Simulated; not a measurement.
# Cl_F in YOF (R-3m), charge +1, part 2 of 2

How does the lattice of YOF (R-3m) respond to Cl_F at charge +1, and which states lie at the filling edge? The model is a cell of 36 host atoms with 1 F taken out and 1 Cl put in.

Plane-wave PAW DFT, PBEsol; relaxation and single points of a defect supercell at fixed charge in a uniform background.

So far: Starting point; Relaxing the atoms, PBEsol.

## Step 3: Single point

Level of this step: plane-wave PAW DFT, PBEsol; single point of a charged defect supercell on the structure relaxed with PBEsol.

The relaxed structure is kept and the sampling changed to a 2×2×2 shifted mesh. This run also reports how far each state near the gap is spread, and the spin density at the nuclei.

The sampling is now a 2×2×2 shifted mesh.

Contents of qp1_M1.point/input.yaml:

```yaml
crystal:
  checkpoint: "../qp1_M1.relax.run"
  host: checkpoint
total_charge: 1
basis:
  ecutwfc: 420
  xc_grid: 2
hamiltonian:
  xc: pbesol
kpoints:
  mp_grid: { grid: [2, 2, 2], shift: [0.5, 0.5, 0.5] }
magnetization:
  spin_polarized: true
  initial_magnetization: 1
  spin_locking: { lock_magnetization: hard }
scf:
  occupations: { method: fermi_dirac, width: 0.01 }
  max_iter: 80
output:
  forces: true
  eigenvalues: true
  charged_corrections:
    epsilon: [3.57, 3.57, 3.31]
    static_epsilon: [13.25, 13.25, 12.58]
    defect_position: [0.434739, 0.623159, 0.391566]
  eigenstates: { localisation: true }
  populations: true
  efg: {}
checkpoint:
  read: "../qp1_M1.relax.run"
  write: "../qp1_M1.point.run"
  compress: false
  write_wavefunctions: false
  write_every: 100000
```

Command:

```sh
dft run input.yaml --threads 2 --pin off --max-ram 3768MiB --backend cpu --events-out ev --progress --plain --runs-dir out
```

Numbers of over 12 decimals in the logs are rounded to 6 here.

Output:

```text
[...]
crystal.checkpoint: the structure is that of <dir>, a `relax` run, at its step 9: its result, under pbesol at a charge of 1 e; 36 atoms read, 0 with a starting moment; crystal.structure_sha256 for this input is
Y: output.efg is read without spin–orbit coupling, which moves field gradients at and beside such atoms by some per cent and up to a factor of two; PAW files take it under magnetization.noncollinear and magnetization.spin_orbit
[...]
Crystal: 36 atoms, lattice volume = 464.305 Å³
Basis set: ecut = 420 eV, 9063 PW (Γ), exchange–correlation on 108×160×90 points (8 copies of the dense FFT grid, shifted against one another)
Bands: 180, of which v1, the nominal top of the filled ones, is band 144 counted from 1 (143 counted from 0)
Symmetry: 1 space group operations
[...]
k-points: 4 of 8 (time reversal used)
[...]
Stability of the state it starts from, as read at its close in the collinear treatment: not read negative (Ritz values of 1 − χ₀K, real part plus size of imaginary part, from 1.0 to 1.4, by its mixing steps under no symmetry); [...]
Starting moments: Σ|m| = 1 μB on 36 of 36 sites; this step starts from the density that it was given
[...]
SCF iter  17: F=-62221.444913 eV  HF=-62221.444913 eV  |F-HF|=5.17e-10  |Δ(HF+E_count)|=  2.76e-10  Δρ=3.42e-7 (↑1.63e-7 ↓3.42e-7)  dr2=1.12e-9  dr2_m=1.14e-10  M=1.000 μB ∫|m|=1.093 μB  ethr=4.08e-12  ⟨swp⟩=2.0  Hψ=2326  notcnv=0
SCF 1 converged in 17 iterations: F = -62221.444913 eV  dr2 = 1.12e-9
[...]
SCF converged after 17 iterations
[...]
Magnetization: 1.0000 μB (144.0000 up, 143.0000 down)
Absolute magnetization: 1.0929 μB (∫|ρ↑−ρ↓|, with the PAW one-centre terms)
[...]
Per-site moments (μB) at R_I (Å): [(0.00155143, 0.909228), (0.00166783, 0.919513), (0.072372, 0.920759), [... 33 left out ...]
Free energy (F): -62221.444913 eV
[...]
Internal energy: -62221.442590 eV  (E = F + TS)
E sigma→0 (E₀):  -62221.443751 eV
Entropy (-TS):   -0.002323 eV (-0.065 meV/atom)
Fermi energy:    8.494975 (↑ 10.994968, ↓ 8.494971) eV
[...]
--- Forces (eV/Å), atoms counted from 1 ---
  atom   1  Y     -0.08602655     0.01087275    -0.06743580
  atom   2  Y      0.11112380    -0.10064553    -0.08207888
  [... 5 atoms left out ...]
  atom   8  Y      0.12068636     0.00416392    -0.01192896
  [... 1 atom left out ...]
  atom  10  O      0.12745390     0.07847545    -0.03641951
  atom  11  Cl     0.10466148    -0.01312537    -0.05977633
  [... 1 atom left out ...]
  atom  13  Y      0.04328395     0.20212555     0.17294015
  [... 4 atoms left out ...]
  atom  18  F     -0.06653442     0.02649509     0.00659216
  [... 6 atoms left out ...]
  atom  25  Y     -0.16397622    -0.26270076     0.17301644
  [... 2 atoms left out ...]
  atom  28  O      0.08399306     0.10779037    -0.08337348
  [... 1 atom left out ...]
  atom  30  F     -0.03370333     0.05329549     0.06554503
  atom  31  Y     -0.10811348    -0.07844319     0.19174396
  [... 4 atoms left out ...]
  atom  36  F     -0.05890293     0.03400075     0.04402735
  max |Σ_I F_I| component: 1.88e-5 eV/Å
--- PAW observables at the nuclei: V_zz in 10²¹ V/m², potentials from the cell's mean, atoms counted from 1 ---
  [... 14 lines on atoms farther from the defect left out ...]
  atom   8  Y  V_zz =    -2.744247   η = 0.4477   by run symmetry: allowed
            electrostatic potential = -5717.173501 V   contact ρ = 443149.362100 e/Å³   contact ρ_s (e/Å³): all electrons -0.011263, valence -0.003045
  [... 2 lines on atoms farther from the defect left out ...]
  atom  10  O  V_zz =    +2.513798   η = 0.4377   by run symmetry: allowed
[...]
atom  11  Cl V_zz =    +4.540747   η = 0.1320   by run symmetry: allowed
[...]
atom  13  Y  V_zz =    -4.224576   η = 0.2136   by run symmetry: allowed
[...]
atom  18  F  V_zz =    -1.555440   η = 0.6759   by run symmetry: allowed
[...]
atom  25  Y  V_zz =    -4.900548   η = 0.7658   by run symmetry: allowed
[...]
atom  28  O  V_zz =    +4.128925   η = 0.5065   by run symmetry: allowed
[...]
atom  30  F  V_zz =    -1.862641   η = 0.7367   by run symmetry: allowed
[...]
atom  31  Y  V_zz =    -4.729636   η = 0.3097   by run symmetry: allowed
[...]
atom  36  F  V_zz =    -1.356314   η = 0.6503   by run symmetry: allowed
[...]
F Makov-Payne    = n/a  (the rows are of the electrons' constant alone; dft place-levels tells what screens the charge)
[...]
--- Band table (eV; the first three rows and the last of 8) ---
[...]
[... further k-points left out ...]
--- Löwdin populations: 36 sites ---
  site symbol       q [e]    m [muB]
     0      Y      9.8191    -0.0022
     1      Y      9.8039    -0.0027
  [... 5 atoms left out ...]
     7      Y      9.9372    -0.0085
  [... 1 atom left out ...]
     9      O      6.5907     0.1810
    10     Cl      7.0137     0.0877
  [... 1 atom left out ...]
    12      Y      9.8918    -0.0080
  [... 4 atoms left out ...]
    17      F      7.4435     0.0040
  [... 6 atoms left out ...]
    24      Y      9.8883    -0.0075
  [... 2 atoms left out ...]
    27      O      6.5975     0.1868
  [... 1 atom left out ...]
    29      F      7.4433     0.0046
    30      Y      9.9089    -0.0071
  [... 4 atoms left out ...]
    35      F      7.4387     0.0039
  spilling = 0.002957 (of n_electrons = 287.000000)
```

Run time: 2.1 min. Hardware: 2 threads of Arm Neoverse V2, shared host; peak memory 1.4 GiB; 4.1 min of CPU time.

Under PBEsol at a 2×2×2 shifted mesh the largest force component on this structure is 0.32 eV/Å, so it isn't at rest in these settings.

States next to the filling edge at the first k-point, on the run's own zero (eigenstates.tsv). The participation number counts the atoms that a state is spread over, of 36; bands count from 0.

| spin | band | energy (eV) | occupation | participation | largest share on | share |
| --- | --- | --- | --- | --- | --- | --- |
| down | 137 | 8.147 | 1.00 | 13.1 | O16 | 0.15 |
| down | 138 | 8.183 | 1.00 | 9.0 | O21 | 0.26 |
| down | 139 | 8.218 | 1.00 | 13.1 | O28 | 0.13 |
| down | 140 | 8.286 | 1.00 | 13.7 | O28 | 0.13 |
| down | 141 | 8.366 | 1.00 | 8.3 | O16 | 0.26 |
| down | 142 | 8.434 | 1.00 | 14.1 | O10 | 0.12 |
| down | 143 | 8.552 | 0.00 | 7.8 | O28 | 0.20 |
| down | 144 | 13.700 | 0.00 | 28.6 | Y25 | 0.06 |
| down | 145 | 14.034 | 0.00 | 23.6 | Y25 | 0.10 |
| down | 146 | 14.125 | 0.00 | 27.0 | Y25 | 0.07 |
| down | 147 | 14.218 | 0.00 | 23.4 | Y31 | 0.08 |
| up | 138 | 8.098 | 1.00 | 15.5 | O9 | 0.09 |
| up | 139 | 8.134 | 1.00 | 9.9 | O21 | 0.24 |
| up | 140 | 8.168 | 1.00 | 13.9 | O28 | 0.12 |
| up | 141 | 8.231 | 1.00 | 11.9 | O16 | 0.14 |
| up | 142 | 8.310 | 1.00 | 14.1 | O16 | 0.13 |
| up | 143 | 8.329 | 1.00 | 13.7 | O16 | 0.13 |
| up | 144 | 13.685 | 0.00 | 28.6 | Y25 | 0.06 |
| up | 145 | 14.016 | 0.00 | 23.5 | Y25 | 0.10 |
| up | 146 | 14.103 | 0.00 | 26.9 | Y25 | 0.07 |
| up | 147 | 14.202 | 0.00 | 23.3 | Y31 | 0.08 |
| up | 148 | 14.291 | 0.00 | 25.4 | Y13 | 0.08 |

Löwdin populations of the atoms near the centre, and their excess over far atoms of the same element, which can also hold differences between inequivalent host sites (the log counts sites from 0):

| atom | distance from the centre (Å) | electrons | excess |
| --- | --- | --- | --- |
| Cl11 | 0.06 | 7.014 | - |
| Y31 | 2.56 | 9.909 | 0.102 |
| Y13 | 2.57 | 9.892 | 0.085 |
| Y25 | 2.59 | 9.888 | 0.082 |
| Y8 | 2.60 | 9.937 | 0.131 |
| O10 | 2.67 | 6.591 | -0.025 |
| F30 | 2.69 | 7.443 | 0.016 |
| F36 | 2.69 | 7.439 | 0.011 |

The largest moments in the atoms' spheres: O28 0.17, O10 0.16, O9 0.14, O16 0.10, Cl11 0.08, O3 0.07 μB.

Contact couplings A = (2/3) μ0 ge μB gN μN ρs / (2S h), for each element's most abundant magnetic isotope:

| atom | isotope | distance from the centre (Å) | contact spin density (e/Å³) | A (MHz) |
| --- | --- | --- | --- | --- |
| Cl11 | 35Cl | 0.06 | 0.130 | 8.4 |
| O9 | 17O | 3.70 | 0.0680 | -6.1 |
| O10 | 17O | 2.67 | 0.0675 | -6.1 |
| O28 | 17O | 2.75 | 0.0651 | -5.8 |
| F23 | 19F | 3.77 | -0.00836 | -5.2 |
| F36 | 19F | 2.69 | 0.00743 | 4.6 |
| F5 | 19F | 3.77 | -0.00632 | -3.9 |
| F29 | 19F | 3.73 | -0.00610 | -3.8 |
| O16 | 17O | 2.77 | 0.0410 | -3.7 |
| Y7 | 89Y | 4.45 | -0.112 | 3.6 |

## Step 4: A twin run

The first relaxation is repeated from another random start, with a change in its input.

Contents of qp1_M1.try0/input.yaml:

```yaml
crystal:
  lattice:
    - [-1.8870926, 3.26854026, 0.0]
    - [-3.7741852, 0.0, 0.0]
    - [-1.8870926, 1.08951342, 6.27299346]
  atoms:
    - { symbol: "Y", position: [0.25873487, 0.25873487, 0.22379538] }
    - { symbol: "Y", position: [0.74126513, 0.74126513, 0.77620462] }
    - { symbol: O, position: [0.378469, 0.378469, 0.86459301] }
    - { symbol: O, position: [0.621531, 0.621531, 0.13540699] }
    - { symbol: F, position: [0.86985517, 0.86985517, 0.3904345] }
    - { symbol: F, position: [0.13014483, 0.13014483, 0.6095655] }
  supercell: [2, 3, 1]
  defects: [{ substitution: { at: 10, symbol: Cl } }]
total_charge: 1
basis:
  ecutwfc: 420
  xc_grid: 2
hamiltonian:
  xc: pbesol
kpoints:
  mp_grid: { grid: [1, 1, 1] }
magnetization:
  spin_polarized: true
  initial_magnetization: 1
  spin_locking: { lock_magnetization: hard }
scf:
  occupations: { method: gaussian, width: 0.1 }
  max_iter: 80
output:
  forces: true
  charged_corrections:
    epsilon: [3.57, 3.57, 3.31]
    static_epsilon: [13.25, 13.25, 12.58]
    defect_position: [0.434739, 0.623159, 0.391566]
relax:
  f_tol: 0.02
  max_steps: 40
  random_displacement: { amplitude: 0.08, seed: 619 }
```

Output:

```text
[...]
Crystal: 36 atoms, lattice volume = 464.305 Å³
Basis set: ecut = 420 eV, 9063 PW (Γ), exchange–correlation on 108×160×90 points (8 copies of the dense FFT grid, shifted against one another)
Bands: 180, of which v1, the nominal top of the filled ones, is band 144 counted from 1 (143 counted from 0)
Symmetry: 1 space group operations
k-points: 1
[...]
Starting moments: Σ|m| = 1 μB on 36 of 36 sites
[...]
SCF iter   1: F=—  HF=-62218.778854 eV  |F-HF|=—  |Δ(HF+E_count)|=         —  Δρ=1.03e-1 (↑9.97e-2 ↓1.03e-1)  dr2=2.64e2  dr2_m=6.23e-2  M=1.000 μB ∫|m|=1.015 μB  β_m=0.30  ethr=3.10e-3  ⟨swp⟩=7.0  Hψ=1363  notcnv=0
[...]
spin=Collinear: Kerker preconditioning applied to the charge; magnetization (m = ρ↑ − ρ↓) channel mixes plain (no charge-response kernel on spin).
SCF iter   2: F=—  HF=-62212.750308 eV  |F-HF|=—  |Δ(HF+E_count)|=    6.03e0  Δρ=4.16e-2 (↑3.72e-2 ↓4.16e-2)  dr2=9.13e1  dr2_m=1.07e-1  M=1.000 μB ∫|m|=1.030 μB  β_m=0.40  ethr=3.10e-3  ⟨swp⟩=4.0  Hψ=692  notcnv=0  defer=64
[...]
SCF iter  21: F=-62218.033569 eV  HF=-62218.033569 eV  |F-HF|=1.99e-8  |Δ(HF+E_count)|=   4.71e-8  Δρ=1.51e-6 (↑1.20e-6 ↓1.51e-6)  dr2=3.24e-8  dr2_m=1.65e-9  M=1.000 μB ∫|m|=1.093 μB  ethr=5.76e-10  ⟨swp⟩=2.0  Hψ=629  notcnv=0
SCF 1 converged in 21 iterations: F = -62218.033569 eV  dr2 = 3.24e-8
[...]
- { symbol: F, position: [0.439100, 0.289196, 0.383892] }
    - { symbol: F, position: [0.067510, 0.043116, 0.602819] }
    - { symbol: Y, position: [0.127044, 0.415066, 0.234096] }
    - { symbol: Y, position: [0.367052, 0.579475, 0.804614] }
    - { symbol: O, position: [0.190279, 0.460557, 0.868580] }
    - { symbol: O, position: [0.305474, 0.539916, 0.147941] }
    - { symbol: Cl, position: [0.439773, 0.621100, 0.399054] }
    - { symbol: F, position: [0.064754, 0.379725, 0.607151] }
    - { symbol: Y, position: [0.111203, 0.764293, 0.215923] }
    - { symbol: Y, position: [0.371848, 0.915217, 0.767980] }
    - { symbol: O, position: [0.185378, 0.793294, 0.864288] }
    - { symbol: O, position: [0.309379, 0.877539, 0.124464] }
    - { symbol: F, position: [0.439163, 0.954756, 0.383390] }
    - { symbol: F, position: [0.048444, 0.713306, 0.612445] }
    - { symbol: Y, position: [0.626497, 0.087469, 0.221836] }
    - { symbol: Y, position: [0.871917, 0.245019, 0.770778] }
    - { symbol: O, position: [0.689933, 0.124816, 0.862439] }
    - { symbol: O, position: [0.819182, 0.199801, 0.129219] }
    - { symbol: F, position: [0.936378, 0.289923, 0.386700] }
    - { symbol: F, position: [0.564636, 0.044241, 0.602467] }
    - { symbol: Y, position: [0.647706, 0.402567, 0.215951] }
    - { symbol: Y, position: [0.868907, 0.584659, 0.769026] }
    - { symbol: O, position: [0.691717, 0.453748, 0.866858] }
    - { symbol: O, position: [0.816420, 0.540020, 0.125050] }
    - { symbol: F, position: [0.927625, 0.629836, 0.380573] }
    - { symbol: F, position: [0.572202, 0.363139, 0.614659] }
    - { symbol: Y, position: [0.639025, 0.761781, 0.204665] }
    - { symbol: Y, position: [0.870513, 0.917851, 0.763515] }
    - { symbol: O, position: [0.690432, 0.796404, 0.861383] }
    - { symbol: O, position: [0.806687, 0.882798, 0.125390] }
    - { symbol: F, position: [0.937167, 0.957276, 0.385804] }
    - { symbol: F, position: [0.567768, 0.711589, 0.628238] }
[key lines of the parts left out:]
SCF converged after 11 iterations
Magnetization: 1.0000 μB (144.0000 up, 143.0000 down)
Free energy (F): -62220.712832 eV
Fermi energy:    8.519271 (↑ 11.093299, ↓ 8.517225) eV
```

Wall time 1.8 min (2 threads); peak memory 0.82 GiB.

The run converged with other settings, drawn as a test and not checked for convergence; the results below rest on the first set.

What was changed: wide smearing.

Its energy stands 0.012 eV below that of the sound run, in free energy, which holds the smearing's entropy term.

From the caveats of place-levels on the PBEsol run of this state at a 2×2×2 shifted mesh, each cut to its opening words:

- charge +1 (1 μB): how wide its charge is, is not read beside other atoms or cores, and a band state would take no correction
- charge +1 (1 μB): a band-filling correction moves a carrier to the host's band edge, which changes its energy by -0.069 eV
- charge +1 (1 μB): the host's ions (past the first shell or, of a walk that freed a part, those that it held) aren't shown at rest: they stand up to 0.099 Å off their sites, 0.97 [...]
- charge +1 (1 μB): its displacements don't fall off away from the defect: farther atoms stand 0.048 Å off the host's places

## Step 5: Results

```json
{
  "charge": "+1",
  "total moment": "1.00 μB, locked in the input",
  "energy gained in the first finished relaxation of this state as set up": "1.76 eV, from the randomly displaced start",
  "largest displacement from the ideal sites": "0.19 Å",
  "neighbours of Cl11": "Y 2.54, Y 2.57, Y 2.61, Y 2.61, F 2.65, F 2.66, F 2.68, O 2.71 Å",
  "move of Cl11 off its site": "0.07 Å",
  "states at the filling edge": "filled in part",
  "largest moment in an atom's sphere": "0.17 μB on O28; 1 other comes within a tenth of that"
}
```

At charge +1 the cell relaxes by 1.76 eV from its start (a figure that depends in part on that start) in its first finished relaxation; after the last one (PBEsol) atoms stand up to 0.19 Å from the ideal sites. place-levels (PBEsol) holds charge +1 at 1 μB, and puts (+1/0) at -0.02 eV (with band filling) above the valence top, with a gap of 4.95 eV. The energy fell by 1.761 eV from the randomly displaced start; against the sites as typed, Y8 ends farthest off, by 0.19 Å, once the mean shift is taken out. Under PBEsol at a 2×2×2 shifted mesh, some levels at the filling edge are filled in part, under a smearing of 0.01 eV. Under PBEsol at a 2×2×2 shifted mesh, the place-levels run that reads this state adds a band-filling term of -0.07 eV, which it does where it finds carriers beyond a band edge of the host. Limits: the images are only 6.6 Å apart; PBEsol makes the gap too small and tends to spread out bound carriers; force components of up to 0.32 eV/Å remain in a run at the final settings.

[Logs are printed without paths, hosts, clocks, repeated set-up lines and the standing remarks that a program may print on its own settings, such as how far it seeks lower states.]

[Hosts, paths, dates, database ids (printed as entryN), source tags and the programs' standing remarks are cut or masked in the printed files.]

[A defect's name tells the site on which it was built; relaxed atoms can leave that site.]

[For some hosts the program warned that the k-mesh of the response run may be too coarse for force constants and the static dielectric constant; such warnings are not shown here.]
